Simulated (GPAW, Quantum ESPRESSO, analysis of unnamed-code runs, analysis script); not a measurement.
Some values are withheld and marked by numbers in brackets.

## Te_O in Li2O (Fm-3m): levels and formation energies (GPAW)

The cell holds 81 atoms: 54 Li, 26 O and 1 Te. Its edges and angles: a = 9.719 Å, b = 9.719 Å, c = 9.719 Å, α = 60.0°, β = 60.0°, γ = 60.0°. It derives from Li2O (space group Fm-3m). Nearest the centre at fractional (0.667, 0.333, 0.667): Te72 at 0.01 Å, Li31 at 2.38 Å, Li71 at 2.38 Å, Li62 at 2.40 Å, Li34 at 2.40 Å, Li44 at 2.40 Å, Li58 at 2.40 Å, Li68 at 2.41 Å. The cell carries charge +1.

| Property | Result |
| --- | --- |
| method | GPAW plane-wave PAW DFT, PBEsol; relaxation of all atoms of a defect supercell at fixed charge in a uniform background (and 2 further levels or steps) |
| program | GPAW 26.7.0 and analysis script |
| settings of one run | k points one point (1/4, 1/4, 1/4), mode pw, nbands 116, convergence density: 1e-05, forces: 0.001, cutoff 550 eV, ecut scale 550, cell from relaxed with Quantum ESPRESSO at this level in an earlier run |
| cost | 3 runs, 12 min in all on 4 MPI ranks of Arm Neoverse V1, shared host (the runs of this entry) |
| notes | Where such a step puts a carrier into a host band, it costs more at these k-points than at the band edge (no band-filling term is applied), and its value means little; where the carrier stays bound, the too small gap or a large relaxation puts the step outside. Keep in mind: one k-point off the zone centre stands for the whole zone; PBEsol makes the gap too small and tends to spread out bound carriers; spin–orbit coupling, which can matter with heavy atoms, is left out. |
| gap of the host | [1] |
| level (plus 1/0) | [2] |
| formation energy at charge plus 1, Fermi level at the valence top, the exchanged atoms from their elements | 6.60 eV |
| formation energy at charge 0, Fermi level at the valence top, the exchanged atoms from their elements | 7.63 eV |

**Question.** What are the withheld values?

[1] gap of the host (Li2O): 4.87 eV. With GPAW, Te_O has (+1/0) at 1.03 eV above the valence top, in a gap of 4.87 eV (charges −1 to +1 were run).
[2] level (plus 1/0) (Li54TeO26 (Te_O)): 1.03 eV above the valence top. With GPAW, Te_O has (+1/0) at 1.03 eV above the valence top, in a gap of 4.87 eV (charges −1 to +1 were run).

[Hosts, paths, dates, database ids (printed as entryN), source tags and the programs' standing remarks are cut or masked in the printed files.]

[This study's Quantum ESPRESSO runs used version 7.5.]
